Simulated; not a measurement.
# Generalised stacking fault on (110) of BePd (80 atoms): cost and accuracy of settings

One fixed geometry of generalised stacking fault on (110) of BePd (80 atoms) is solved on a ladder of settings. A setting counts as converged where the r.m.s. difference of forces stays under 1 % of the r.m.s. force.

Method: Kohn-Sham DFT, PBE, PAW (set soft_2), plane waves.

### 1. The structure

The cell holds 80 atoms: 40 Be and 40 Pd. Its edges and angles: a = 5.626 Å, b = 7.956 Å, c = 19.979 Å, α = 90.0°, β = 84.6°, γ = 90.0°. It derives from BePd (CsCl-type). CsCl-type BePd (a = 2.813 Å), cell with z along [110], 2 x 2 x 5 periods; the third cell vector is tilted by 0.667 of [001] and lengthened by 0 Å, so the cell holds one fault; displaced by a Gaussian of 0.01 Å.

What the set-up can't give: The cell is under 6 Å thick along one periodic direction, so every atom has periodic images of itself close by, which move with it. The host structure and its lattice constant were typed by rule, without a check against the phase diagram.

### 2. Plane-wave single point

The first run fixes the reference, at a cutoff of 420 eV.

The input, input.yaml:

```yaml
crystal:
  lattice:
    - [5.626, 0.0, 0.0]
    - [0.0, 7.95637, 0.0]
    - [1.87531, 0.0, 19.89091]
  atoms:
    - { symbol: Be, position: [0.66895, 0.00027, 0.99902] }
    - { symbol: Pd, position: [0.21724, 0.99952, 0.09869] }
    - { symbol: Be, position: [0.16544, 0.99772, 0.00056] }
    - { symbol: Pd, position: [0.71612, 0.99882, 0.0999] }
    - { symbol: Be, position: [0.66412, 0.50274, 0.99906] }
    - { symbol: Pd, position: [0.21611, 0.5016, 0.099] }
    - { symbol: Be, position: [0.16831, 0.4996, 0.99955] }
    - { symbol: Pd, position: [0.7167, 0.50184, 0.09976] }
    - { symbol: Be, position: [0.96259, 0.24887, 0.09917] }
    - { symbol: Pd, position: [0.18164, 0.24839, 0.19966] }
    - { symbol: Be, position: [0.46468, 0.24766, 0.10009] }
    - { symbol: Pd, position: [0.68286, 0.25202, 0.19958] }
    - { symbol: Be, position: [0.93412, 0.99955, 0.19892] }
    - { symbol: Pd, position: [0.14875, 0.00195, 0.29996] }
    - { symbol: Be, position: [0.43131, 0.99874, 0.19967] }
    - { symbol: Pd, position: [0.64983, 0.99863, 0.29885] }
    - { symbol: Be, position: [0.96703, 0.75026, 0.09987] }
    - { symbol: Pd, position: [0.1841, 0.74929, 0.19993] }
    - { symbol: Be, position: [0.46643, 0.74924, 0.0994] }
    - { symbol: Pd, position: [0.68338, 0.74921, 0.19987] }
    - { symbol: Be, position: [0.93441, 0.49986, 0.19955] }
    - { symbol: Pd, position: [0.14757, 0.50009, 0.29973] }
    - { symbol: Be, position: [0.4346, 0.4995, 0.19923] }
    - { symbol: Pd, position: [0.64789, 0.49756, 0.2991] }
    - { symbol: Be, position: [0.90037, 0.2509, 0.29945] }
    - { symbol: Pd, position: [0.11711, 0.25171, 0.39936] }
    - { symbol: Be, position: [0.39985, 0.24974, 0.30036] }
    - { symbol: Pd, position: [0.61869, 0.25026, 0.3997] }
    - { symbol: Be, position: [0.86732, 0.99953, 0.39973] }
    - { symbol: Pd, position: [0.08411, 0.99969, 0.49944] }
    - { symbol: Be, position: [0.36806, 0.9998, 0.40005] }
    - { symbol: Pd, position: [0.58159, 0.99948, 0.49976] }
    - { symbol: Be, position: [0.89874, 0.74866, 0.29972] }
    - { symbol: Pd, position: [0.11984, 0.75219, 0.39898] }
    - { symbol: Be, position: [0.4038, 0.75156, 0.29976] }
    - { symbol: Pd, position: [0.61919, 0.74824, 0.39979] }
    - { symbol: Be, position: [0.86648, 0.50156, 0.39921] }
    - { symbol: Pd, position: [0.08231, 0.49955, 0.49931] }
    - { symbol: Be, position: [0.36935, 0.49991, 0.3998] }
    - { symbol: Pd, position: [0.58222, 0.50109, 0.49894] }
    - { symbol: Be, position: [0.83439, 0.24976, 0.49933] }
    - { symbol: Pd, position: [0.04964, 0.24995, 0.59953] }
    - { symbol: Be, position: [0.32955, 0.24911, 0.50015] }
    - { symbol: Pd, position: [0.54986, 0.25142, 0.59941] }
    - { symbol: Be, position: [0.80069, 0.00021, 0.59872] }
    - { symbol: Pd, position: [0.01688, 0.99969, 0.69931] }
    - { symbol: Be, position: [0.29984, 0.00073, 0.59911] }
    - { symbol: Pd, position: [0.5166, 0.00035, 0.70007] }
    - { symbol: Be, position: [0.83417, 0.75073, 0.49963] }
    - { symbol: Pd, position: [0.05044, 0.7509, 0.59949] }
    - { symbol: Be, position: [0.33399, 0.74847, 0.50024] }
    - { symbol: Pd, position: [0.54887, 0.75183, 0.59888] }
    - { symbol: Be, position: [0.79855, 0.49939, 0.59911] }
    - { symbol: Pd, position: [0.01735, 0.49957, 0.69905] }
    - { symbol: Be, position: [0.29879, 0.50152, 0.59953] }
    - { symbol: Pd, position: [0.51868, 0.50098, 0.69956] }
    - { symbol: Be, position: [0.76782, 0.25053, 0.70023] }
    - { symbol: Pd, position: [0.9837, 0.25085, 0.7988] }
    - { symbol: Be, position: [0.26672, 0.25239, 0.69968] }
    - { symbol: Pd, position: [0.48485, 0.24951, 0.80003] }
    - { symbol: Be, position: [0.73255, 0.00168, 0.79928] }
    - { symbol: Pd, position: [0.95128, 0.00013, 0.89897] }
    - { symbol: Be, position: [0.23092, 0.99838, 0.79997] }
    - { symbol: Pd, position: [0.44602, 0.99848, 0.89981] }
    - { symbol: Be, position: [0.76816, 0.7493, 0.6999] }
    - { symbol: Pd, position: [0.98377, 0.75012, 0.79935] }
    - { symbol: Be, position: [0.26771, 0.74919, 0.69851] }
    - { symbol: Pd, position: [0.48321, 0.7481, 0.79856] }
    - { symbol: Be, position: [0.73563, 0.49942, 0.79875] }
    - { symbol: Pd, position: [0.95188, 0.49958, 0.89919] }
    - { symbol: Be, position: [0.23074, 0.49778, 0.79971] }
    - { symbol: Pd, position: [0.44865, 0.50029, 0.89926] }
    - { symbol: Be, position: [0.69824, 0.24973, 0.89988] }
    - { symbol: Pd, position: [0.91561, 0.2494, 0.99905] }
    - { symbol: Be, position: [0.20061, 0.24971, 0.89931] }
    - { symbol: Pd, position: [0.41783, 0.24969, 0.99952] }
    - { symbol: Be, position: [0.70099, 0.75024, 0.89841] }
    - { symbol: Pd, position: [0.91757, 0.75022, 0.0001] }
    - { symbol: Be, position: [0.20372, 0.75146, 0.89852] }
    - { symbol: Pd, position: [0.41569, 0.74853, 0.99856] }
kpoints:
  mp_grid: { grid: [4, 3, 1] }
hamiltonian:
  xc: pbe
scf:
  occupations: { method: fermi_dirac, width: 0.1 }
output:
  forces: true
  stress: true
  populations: true
  dos:
    method: { smearing: { sigma: 0.15 } }
    de: 0.1
    projected: { site_lists: { Be: [Be], Pd: [Pd] } }
  eigenvalues: true
  write_density: true
  write_potential: true
  volumetric_format: npy
```

The run is started by

```sh
dft run input.yaml --threads 4 --pin off --max-ram 8192MiB --backend cpu --events-out ev --progress --plain --runs-dir out
```

Numbers of over 12 decimals in the logs are rounded to 6 here.

The program printed:

```text
Engine: dft, x86_64-unknown-linux-gnu
Pseudopotentials: kind: paw
Pseudopotential: Be, paw, valence charge 2, recommended cutoff 420 eV (normal), Be.paw
Pseudopotential: Pd, paw, valence charge 18, recommended cutoff 420 eV (normal), Pd.paw
[... 5 lines on functional and potentials left out ...]
Crystal: 80 atoms, lattice volume = 890.368 Å³
Basis set: ecut = 420 eV, 17403 PW (Γ), exchange–correlation on 80×108×270 points (8 copies of the dense FFT grid, shifted against one another)
Bands: 480, of which v1, the nominal top of the filled ones, is band 400 counted from 1 (399 counted from 0)
Symmetry: 1 space group operations
Space group: P1 (ITA 1), of the structure as read, at distance tolerance 9.6e-5 Å
k-points: 7 of 12 (time reversal used)
[... 5 lines on functional and potentials left out ...]
Initial density: superposition of atomic densities (neutral atoms: chi_scale 0, normalization atom), corrected by the library's trained network
Initial wavefunctions: pseudopotential atomic-orbital guess
Functional: x = pbe(κ = 0.804, μ = 0.219515), c = pbe(β = 0.066725)
SCF iter   1: F=—  HF=-282667.672537 eV  |F-HF|=—  |Δ(HF+E_count)|=         —  Δρ=3.03e-3  dr2=2.71e-1  ethr=1.77e-3  ⟨swp⟩=5.0  Hψ=12190  notcnv=0  defer=167
preconditioner: auto → Kerker (q_TF=auto, 2.680 Å⁻¹)  [metal: Δε(μ)=0.003 eV  Ē_g=8.049 eV  σ=0.100 eV  W_gap=0.01  n_scr=294 (ndim 8)  ℏωp=27.3 eV  f_vac=0.000  D(μ)=30.56/eV (n_scr^D=234)]
SCF iter   2: F=—  HF=-282667.668446 eV  |F-HF|=—  |Δ(HF+E_count)|=   4.09e-3  Δρ=1.55e-3  dr2=1.10e-1  ethr=3.39e-5  ⟨swp⟩=1.0  Hψ=3864  notcnv=0  defer=211
SCF iter   3: F=—  HF=-282667.665317 eV  |F-HF|=—  |Δ(HF+E_count)|=   3.13e-3  Δρ=2.98e-4  dr2=1.14e-2  ethr=1.38e-5  ⟨swp⟩=1.0  Hψ=3061  notcnv=0  defer=211
SCF iter   4: F=—  HF=-282667.665010 eV  |F-HF|=—  |Δ(HF+E_count)|=   3.07e-4  Δρ=1.25e-4  dr2=9.22e-4  ethr=1.43e-6  ⟨swp⟩=1.0  Hψ=3061  notcnv=0  defer=211
SCF iter   5: F=—  HF=-282667.664966 eV  |F-HF|=—  |Δ(HF+E_count)|=   4.47e-5  Δρ=3.93e-5  dr2=1.17e-4  ethr=1.15e-7  ⟨swp⟩=1.1  Hψ=3062  notcnv=0  defer=211
SCF iter   6: F=—  HF=-282667.664955 eV  |F-HF|=—  |Δ(HF+E_count)|=   1.07e-5  Δρ=1.46e-5  dr2=4.27e-6  ethr=1.46e-8  ⟨swp⟩=1.1  Hψ=3062  notcnv=0  defer=211
SCF iter   7: F=—  HF=-282667.665358 eV  |F-HF|=—  |Δ(HF+E_count)|=   4.03e-4  Δρ=5.10e-6  dr2=3.28e-7  ethr=5.34e-10  ⟨swp⟩=2.3  Hψ=4772  notcnv=0  defer=211
SCF iter   8: F=-282667.665358 eV  HF=-282667.665358 eV  |F-HF|=2.42e-8  |Δ(HF+E_count)|=   4.59e-8  Δρ=1.18e-6  dr2=2.99e-8  ethr=1.25e-11  ⟨swp⟩=14.3  Hψ=22875  notcnv=0
SCF 1 converged in 8 iterations: F = -282667.665358 eV  dr2 = 2.99e-8
  greatest PAW one-centre occupation: 0.999 electrons in one spin orbital (limit 2), on the Pd atom at site 1 (counted from 0), in its partial waves of l = 0
SCF converged after 8 iterations
Free energy (F): -282667.665358 eV
Harris-Foulkes:  -282667.665358 eV  (|F-HF|=2.42e-8)
Internal energy: -282666.686488 eV  (E = F + TS)
E sigma→0 (E₀):  -282667.175923 eV
Entropy (-TS):   -0.978871 eV (-12.236 meV/atom)
Fermi energy:    16.884965 eV
--- Per-component energies (eV) ---
  E_band       = -7604.734294
  E_kinetic    = 21385.729867
  E_local      = -88174.539149  (includes V_loc(G=0)·N_el)
  E_nonlocal   = 8799.613202
  E_hartree    = 36476.553246
  E_xc         = -7579.782692
  E_vxc        = -9356.424618  (∫ρ·V_xc dr)
  E_paw        = -152371.676931  (= ΣΔE_a)
  E_vpaw       = -13212.244912  (= ΣTr[D̂ρ^β])
  E_aug_tail   = 0.008961  (compensation charges beyond the density's cutoff)
  E_ewald      = -101202.592992
  E_smearing   = -0.978871  (= −TS)
  E_closure    = -0.000000  (closes the sum)
  Σ components = -282667.665358   (vs F -282667.665358, Δ=0.00e0)
--- Forces (eV/Å), atoms counted from 1 ---
  atom   1  Be    -0.57564622    -0.03999687    -1.76784386
  atom   2  Pd     0.58796084    -0.01503909     1.40801196
  atom   3  Be    -0.66358942     0.10055747    -2.24752400
  atom   4  Pd     0.46829616     0.04150544     0.92713300
  atom   5  Be    -0.48570360    -0.11562820    -1.71756158
  atom   6  Pd     0.57562424    -0.15308534     1.21908621
  atom   7  Be    -0.62147576    -0.04832731    -2.01204510
  atom   8  Pd     0.46396184    -0.15320170     0.82101771
  atom   9  Be     0.61428609     0.05129108     1.92265871
  atom  10  Pd     0.04809476     0.12025661    -0.01030189
  atom  11  Be     0.57443731     0.10257701     1.79727837
  atom  12  Pd    -0.07037911    -0.20187462     0.02123827
  atom  13  Be     0.07715149    -0.00236982     0.06781740
  atom  14  Pd     0.03892722    -0.11127656    -0.03399862
[...]
atom  79  Be    -0.21641776    -0.08022461     0.01664265
  atom  80  Pd    -0.34834885     0.09376562    -0.81785095
  max |Σ_I F_I| component: 7.22e-5 eV/Å
--- Stress (GPa, compression-positive) ---
        3.925314       0.004251       1.589167
        0.004251       2.860657       0.023742
        1.589167       0.023742       7.511228
  P = ⅓ Tr σ = 4.7657 GPa (47.657 kbar)
--- Band table (eV; the first three rows and the last of 7) ---
  k-point 0: bands = ["-68.5280", "-68.5238", "-68.5164", "-68.5159", [... 464 levels ...], "23.0545", "23.0986", "23.1062", "23.2691", "23.2844", "23.5778", "23.5854", "23.5950", "23.6209", "23.6564", "23.7473", "23.7668"]
[...]
--- Löwdin populations: 80 sites ---
  site symbol       q [e]
     0     Be      1.4032
     1     Pd     17.6191
     2     Be      1.4047
[...]
79     Pd     17.6165
  spilling = 0.049885 (of n_electrons = 800.000000)
```

Run time: 1.8 min. Hardware: 4 threads of Intel Xeon 6975P-C (Granite Rapids), shared host; peak memory 4.9 GiB; 6.7 min of CPU time.

The program notes that it cut back its work space to fit the memory limit.

Numbers from this run:

- free energy: -282667.6654 eV
- free energy per atom: -3533.3458 eV/atom
- SCF cycles: 8
- pressure: 4.766 GPa
- r.m.s. force component: 0.4284 eV/Å
- longest force: 2.346 eV/Å
- Fermi energy: 16.88 eV
- levels partly filled by over 2 per cent: 83
- spilling of the projection: 0.04988

The r.m.s. force component of 0.43 eV/Å and the pressure of 4.8 GPa set the scale for the differences below.

### 3. Support functions low

The cell is solved in localised support functions. The level low gives here a grid of 30×48×96 points and a radius of 3.51 Å.

This step: Kohn-Sham DFT, PBE, PAW (set soft_2), localised support functions (low).

input.yaml, the sections that differ from step 2:

```yaml
scf:
  occupations: { method: fermi_dirac, width: 0.1 }
  eigensolver: { kind: { support_functions: { accuracy: low } } }
  mixing: { beta: 0.4 }
  max_iter: 150
output:
  forces: true
  stress: true
# crystal, kpoints, hamiltonian: as in step 2
```

The program printed:

```text
Warning: scf.eigensolver.kind.support_functions: disabling space-group detection — the functions' gradient is summed over unrotated k-points, so no spatial operation reduces the k-mesh or symmetrises the density; time reversal is kept, so that k and −k are solved as one point where they differ and the mesh holds both, and exact exchange and, on two spinor components, a DFT+U term hold to it where the run has them: [...]
settings of this run that can trade accuracy for cost: scf.eigensolver.kind.support_functions; scf.eigensolver.kind.support_functions.accuracy: low [...]
[...]
Crystal: 80 atoms, lattice volume = 890.368 Å³
Basis set: ecut = 420 eV, 17403 PW (Γ), exchange–correlation on 80×120×270 points (8 copies of the dense FFT grid, shifted against one another)
Bands: 480, of which v1, the nominal top of the filled ones, is band 400 counted from 1 (399 counted from 0)
Symmetry: 1 space group operations
k-points: 7 of 12 (time reversal used)
[...]
Eigensolver: Support functions (low, 30×48×96 points, laid for a spacing of at most 0.220337 Å, radius 3.505198 Å, 1 species' potentials softened for the grid, 2 wholly corrected for its errors in the mean over positions, 2 with the egg-box correction, energy correction by stochastic trace)
[...]
SCF iter   1: F=—  HF=-282755.205381 eV  |F-HF|=—  |Δ(HF+E_count)|=         —  Δρ=2.21e-1  dr2=5.77e2  ethr=1.00e-1
[...]
SCF iter  13: F=—  HF=-282667.667318 eV  |F-HF|=—  |Δ(HF+E_count)|=   1.14e-2  Δρ=8.28e-6  dr2=6.44e-7  ethr=1.02e-10  κ⁻¹=1.2e-6(r=7)
SCF iter  14: F=-282667.676832 eV  HF=-282667.676832 eV  |F-HF|=2.76e-7  |Δ(HF+E_count)|=   9.51e-3  Δρ=6.85e-6  dr2=4.35e-7  ethr=8.04e-11
SCF 1 converged in 14 iterations: F = -282667.793966 eV  dr2 = 4.35e-7
[...]
SCF converged after 14 iterations
Stability not checked: this state was not tested for a lower state beside it, because the mixer in use, unlike msr1, does not test its closes by its own steps (another_mixer; see scf.mixing.algorithm and scf.lower_state_search)
Free energy (F): -282667.793966 eV
[...]
Internal energy: -282666.815897 eV  (E = F + TS)
E sigma→0 (E₀):  -282667.304932 eV
Entropy (-TS):   -0.978069 eV (-12.226 meV/atom)
Fermi energy:    16.884655 eV
[...]
Σ components = -282667.793966   (vs F -282667.793966, Δ=0.00e0)
--- Forces (eV/Å), atoms counted from 1 ---
  atom   1  Be    -0.57480828    -0.03950893    -1.76740407
  atom   2  Pd     0.58802446    -0.01576499     1.41002987
  atom   3  Be    -0.66281860     0.10087937    -2.24662284
  atom   4  Pd     0.47037031     0.04149283     0.92959685
[...]
atom  80  Pd    -0.34915053     0.09318773    -0.81830602
  max |Σ_I F_I| component: 1.89e-2 eV/Å
--- Stress (GPa, compression-positive) ---
        3.950976       0.004088       1.587306
        0.004088       2.891830       0.024310
        1.587306       0.024310       7.527941
  P = ⅓ Tr σ = 4.7902 GPa (47.902 kbar)
--- Band table (eV; the first three rows and the last of 7) ---
[...]
guard bands above this table: 60 of the run's 480 bands (output.publish_guard_bands: true publishes all)
[...]
```

Elapsed: 2.6 min, on 4 threads; peak memory 2.9 GiB.

The program notes that the band table was not solved further than the SCF left it and it switched symmetry off.

Keys that differ from the reference: support_functions.accuracy = "low", scf.max_iter = 150 and scf.mixing.beta = 0.4.

Forces differ from the reference by 0.73 meV/Å r.m.s., 0.17 % of their size, well within a tolerance of 1 %; the energy by -1.6 meV/atom and the pressure by +0.025 GPa. It took 2.6 min and 14 cycles; the reference's time can't be set against it, since the two runs asked for unlike analyses.

### 4. Functional PBEsol

PBEsol restores the gradient expansion of exchange for slowly varying densities and usually gives shorter bonds in solids than PBE.

This step: Kohn-Sham DFT, PBEsol, PAW (set soft_2), plane waves.

input.yaml, the sections that differ from step 3:

```yaml
hamiltonian:
  xc: pbesol
scf:
  occupations: { method: fermi_dirac, width: 0.1 }
output:
  forces: true
  stress: true
  populations: true
  dos:
    method: { smearing: { sigma: 0.15 } }
    de: 0.1
    projected: { site_lists: { Be: [Be], Pd: [Pd] } }
  eigenvalues: true
# crystal, kpoints: as in step 3
```

The program printed:

```text
[...]
Crystal: 80 atoms, lattice volume = 890.368 Å³
Basis set: ecut = 420 eV, 17403 PW (Γ), exchange–correlation on 80×108×270 points (8 copies of the dense FFT grid, shifted against one another)
Bands: 480, of which v1, the nominal top of the filled ones, is band 400 counted from 1 (399 counted from 0)
Symmetry: 1 space group operations
[...]
k-points: 7 of 12 (time reversal used)
[...]
SCF iter   1: F=—  HF=-279926.794403 eV  |F-HF|=—  |Δ(HF+E_count)|=         —  Δρ=8.99e-3  dr2=9.56e-1  ethr=1.77e-3  ⟨swp⟩=5.0  Hψ=12191  notcnv=0  defer=164
[...]
SCF iter   7: F=—  HF=-279926.630206 eV  |F-HF|=—  |Δ(HF+E_count)|=   2.03e-7  Δρ=5.27e-6  dr2=4.32e-7  ethr=4.28e-10  ⟨swp⟩=2.0  Hψ=5585  notcnv=0  defer=232
SCF iter   8: F=-279926.630206 eV  HF=-279926.630206 eV  |F-HF|=2.07e-8  |Δ(HF+E_count)|=   5.53e-8  Δρ=1.17e-6  dr2=2.46e-8  ethr=1.25e-11  ⟨swp⟩=10.6  Hψ=14672  notcnv=0
SCF 1 converged in 8 iterations: F = -279926.630206 eV  dr2 = 2.46e-8
[...]
SCF converged after 8 iterations
Free energy (F): -279926.630206 eV
[...]
Internal energy: -279925.653118 eV  (E = F + TS)
E sigma→0 (E₀):  -279926.141662 eV
Entropy (-TS):   -0.977088 eV (-12.214 meV/atom)
Fermi energy:    16.760711 eV
[...]
Σ components = -279926.630206   (vs F -279926.630206, Δ=0.00e0)
--- Forces (eV/Å), atoms counted from 1 ---
  atom   1  Be    -0.56945134    -0.03921570    -1.75502123
  atom   2  Pd     0.61810979    -0.01403400     1.43583379
  atom   3  Be    -0.65530997     0.09906648    -2.23393102
  atom   4  Pd     0.49909789     0.03893272     0.95613441
[...]
atom  80  Pd    -0.38792390     0.09123660    -0.85301461
  max |Σ_I F_I| component: 1.37e-5 eV/Å
--- Stress (GPa, compression-positive) ---
       -2.143273       0.003929       1.606818
        0.003929      -3.140264       0.023002
        1.606818       0.023002       1.503381
  P = ⅓ Tr σ = -1.2601 GPa (-12.601 kbar)
--- Band table (eV; the first three rows and the last of 7) ---
[...]
--- Löwdin populations: 80 sites ---
  site symbol       q [e]
     0     Be      1.4002
     1     Pd     17.6154
     2     Be      1.4018
[...]
79     Pd     17.6127
  spilling = 0.050234 (of n_electrons = 800.000000)
```

Run time: 1.7 min. Hardware: 4 threads; peak memory 4.9 GiB.

Forces differ from the reference by 9.0 meV/Å r.m.s., 2.1 % of their size; the pressure by -6.0 GPa.

(Part 1 of 2 ends here.)

[Logs are printed without paths, hosts, clocks, repeated set-up lines and the standing remarks that a program may print on its own settings, such as how far it seeks lower states.]

[Hosts, paths, dates, database ids (printed as entryN), source tags and the programs' standing remarks are cut or masked in the printed files.]
